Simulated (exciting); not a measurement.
# Cu K-edge absorption of Cu2O (Cuprite), all-electron BSE, part 2 of 2

Wanted: the near-edge spectrum and the bound core excitons at the Cu K edge of Cu2O (Cuprite).

exciting sodium; X-ray absorption, core-level Bethe-Salpeter equation, exchange and statically screened direct term, Tamm-Dancoff, all-electron LAPW+lo LDA.

So far. Step 6 (Exchange alone): Maxima (height): 2.5 eV (0.38), 13.1 eV (0.95) and 15.2 eV (1.09). The spectrum is that of the independent-particle run within 1 %. Step 7 (Ground state with other settings): Against the second ground state the total energy moves by 7760 meV an atom and the gap by -0.07 eV.

The database entry behind the starting cell differs from later determinations by our own check (0.1 to 0.3 % short, probably kX units), so it need not match the best structure at ambient conditions.

## Step 8: A changed run

In this try the input is made faulty on purpose, to show what that does.

The input, input.xml:

```
<input>
  <title>Cu2O</title>
  <structure speciespath="." autormt="false" epslat="1.0e-5">
    <crystal>
      <basevect>8.0502332894 0.0000000000 0.0000000000</basevect>
      <basevect>0.0000000000 8.0502332894 0.0000000000</basevect>
      <basevect>0.0000000000 0.0000000000 8.0502332894</basevect>
    </crystal>
    <species speciesfile="Cu.xml" rmt="1.960">
      <atom coord="0.7500000000 0.2500000000 0.7500000000"/>
      <atom coord="0.7500000000 0.7500000000 0.2500000000"/>
      <atom coord="0.2500000000 0.7500000000 0.7500000000"/>
      <atom coord="0.2500000000 0.2500000000 0.2500000000"/>
    </species>
    <species speciesfile="O.xml" rmt="1.421">
      <atom coord="0.5000000000 0.5000000000 0.5000000000"/>
      <atom coord="0.0000000000 0.0000000000 0.0000000000"/>
    </species>
  </structure>
  <groundstate do="skip" xctype="LDA_PW" ngridk="4 4 4" rgkmax="3.5" gmaxvr="14" nempty="8" swidth="0.001" maxscl="100" epsengy="1e-5"/>
  <xs xstype="BSE" ngridk="4 4 4" ngridq="4 4 4" vkloff="0.097 0.273 0.493" rgkmax="3.5" nempty="32" gqmax="3" lmaxapwwf="5" lmaxemat="2" broad="0.02866" tevout="true">
    <energywindow intv="324.017 325.634" points="439"/>
    <screening screentype="full" nempty="54"/>
    <BSE xas="true" xasspecies="1" xasatom="1" xasedge="K" bsetype="singlet" nstlxas="1 28"/>
    <qpointset>
      <qpoint>0 0 0</qpoint>
    </qpointset>
    <plan>
      <doonly task="xsgeneigvec"/>
      <doonly task="writepmatxs"/>
      <doonly task="scrgeneigvec"/>
      <doonly task="scrwritepmat"/>
      <doonly task="screen"/>
      <doonly task="scrcoulint"/>
      <doonly task="exccoulint"/>
    </plan>
  </xs>
</input>
```

The input, input.xml for the last start (plan only):

```
  <plan>
    <doonly task="bse"/>
  </plan>
```

Launch:

```bash
OMP_NUM_THREADS=1 mpirun -n 4 exciting
OMP_NUM_THREADS=4 exciting
```

Numbers of over 12 decimals in the logs are rounded to 6 here.

Log:

```text
| EXCITING SODIUM started for task xsgeneigvec ( 301)                          =
One-shot GS runs for BSE calculations
One-shot GS runs for k+qmt/2 grids
Info(xsgeneigvec): Generating eigenvectors for Q-point      1
Info(xsgeneigvec): Generation of eigenvectors finished
| EXCITING SODIUM started for task writepmatxs ( 320)                          =
Info(writepmatxs): Momentum matrix elements finished
| EXCITING SODIUM started for task scrgeneigvec ( 401)                         =
One-shot GS runs for BSE calculations
One-shot GS runs for k+qmt/2 grids
[...]
Info(setup_bse_block): Setting up RR part of hamiltonian
Info(setup_bse_block): Singlet spin state
Info(bse): Diagonalizing RR Hamiltonian (TDA)
Info(bse): Invoking Lapack routine ZHEEVR
      3584 eigen solutions found in the interval:
         i1=       1 i2=    3584
Info(bse): Writing excition energies and oscillator strengths to text file.
Info(makespectrum_dist): Making spectrum using formula for coupling with time reversed AR basis.
Info(makespectrum_dist): Using formalism for vanishing momentum transfer.
Info(writederived): Writing quantities derived from the macroscopic dielectric function.
Info(bselauncher): Spectrum finished for iqmt=  1
Info(bselauncher): All done for BSE type singlet
```

Wall time 18 min (4 MPI ranks of Arm Neoverse V1, shared host).

Wall time by task: xsgeneigvec 5.1 s, writepmatxs 11 s, scrgeneigvec 4 s, scrwritepmat 4.6 s, screen 3.3 min, scrcoulint 4.6 min, exccoulint 9.3 min, bse 25 s.

The input has a fault: the basis cutoff rgkmax is far too low. Against the singlet run the r.m.s. difference is 4 %. The highest maximum lies at 14.4 eV (1.04), against 14.7 eV (1.00). The lowest bare transition of this run lies at -0.01 eV, against 0.18. A small basis shifts bands and core levels against each other.

| E (eV) | first run | this run |
| --- | --- | --- |
| -4.0 | 0.03 | 0.03 |
| -3.0 | 0.03 | 0.04 |
| -2.0 | 0.05 | 0.05 |
| -1.0 | 0.08 | 0.08 |
| 0.0 | 0.18 | 0.19 |
| 1.0 | 0.44 | 0.41 |
| 2.0 | 0.45 | 0.45 |
| 3.0 | 0.35 | 0.39 |
| 4.0 | 0.33 | 0.36 |
| 5.0 | 0.37 | 0.39 |
| 6.0 | 0.40 | 0.42 |
| 7.0 | 0.48 | 0.51 |
| 8.0 | 0.55 | 0.58 |
| 9.0 | 0.57 | 0.59 |
| 10.0 | 0.64 | 0.65 |
| 11.0 | 0.74 | 0.78 |
| 12.0 | 0.94 | 0.95 |
| 13.0 | 0.92 | 0.89 |
| 14.0 | 0.95 | 1.00 |
| 15.0 | 0.98 | 0.98 |
| 16.0 | 0.83 | 0.82 |
| 17.0 | 0.73 | 0.75 |
| 18.0 | 0.71 | 0.69 |
| 19.0 | 0.58 | 0.58 |

## Step 9: From independent particles to the full kernel

| level | curve passes 0.15 (eV) | highest maximum (eV) | its height |
| --- | --- | --- | --- |
| IP | 0.8 | 15.2 | 1.09 |
| RPA | 0.8 | 15.2 | 1.09 |
| singlet | -0.2 | 14.7 | 1.00 |

```
E (eV)    IP   RPA  singlet
  -4.0  0.02  0.02     0.03
  -3.0  0.02  0.02     0.03
  -2.0  0.03  0.03     0.05
  -1.0  0.05  0.05     0.08
   0.0  0.08  0.08     0.18
   1.0  0.19  0.19     0.44
   2.0  0.35  0.35     0.45
   3.0  0.36  0.36     0.35
   4.0  0.31  0.31     0.33
   5.0  0.32  0.32     0.37
   6.0  0.35  0.35     0.40
   7.0  0.39  0.39     0.48
   8.0  0.48  0.48     0.55
   9.0  0.51  0.51     0.57
  10.0  0.55  0.55     0.64
  11.0  0.60  0.60     0.74
  12.0  0.78  0.78     0.94
  13.0  0.95  0.95     0.92
  14.0  0.94  0.94     0.95
  15.0  1.09  1.09     0.98
  16.0  0.98  0.98     0.83
  17.0  0.85  0.85     0.73
  18.0  0.81  0.81     0.71
  19.0  0.72  0.72     0.58
```

## Step 10: Summary of results

| Item | Value |
| --- | --- |
| absorber and edge | Cu K, atom 1 |
| surroundings | 2 O at 1.84 Å (linear, site symmetry -3m) |
| first bright state | 0.52 eV from the Kohn–Sham onset, on this mesh |
| highest maximum | 14.7 eV |
| cost of the BSE run | 27 min on 4 MPI ranks of Arm Neoverse V1, shared host; the last task ran on as many threads |

What this shows: Is a core exciton bound? No bright one: the first bright state (over 5 % of the brightest) lies at 0.52 eV from the Kohn–Sham onset and at 0.34 eV from the lowest bare transition of its own mesh; weaker or dark states reach down to -0.33 eV. Exchange alone changes the independent-particle spectrum by 0.0 % r.m.s. A mesh of 64 points doesn't converge binding energies, and fine structure above the first lines is partly noise of the mesh. Exchange and the short-range direct term aren't converged in the kernel cutoff. The zero comes from the unshifted 4×4×4 ground-state mesh; it is exact only where the band minimum lies on that mesh. The Kohn–Sham onset, 8829 eV, is no photon energy (tabulated edge of the element: 8979 eV): the scale needs a rigid shift. Bands and screening come from semilocal DFT, whose small gap overscreens. Vibrations and energy-dependent lifetimes are left out. The structure is a published determination, not relaxed.

[Banner, clock and machine lines of the logs are left out without a mark of their own.]

[Logs are printed without paths, hosts, clocks, repeated set-up lines and the standing remarks that a program may print on its own settings, such as how far it seeks lower states.]

[Hosts, paths, dates, database ids (printed as entryN), source tags and the programs' standing remarks are cut or masked in the printed files.]
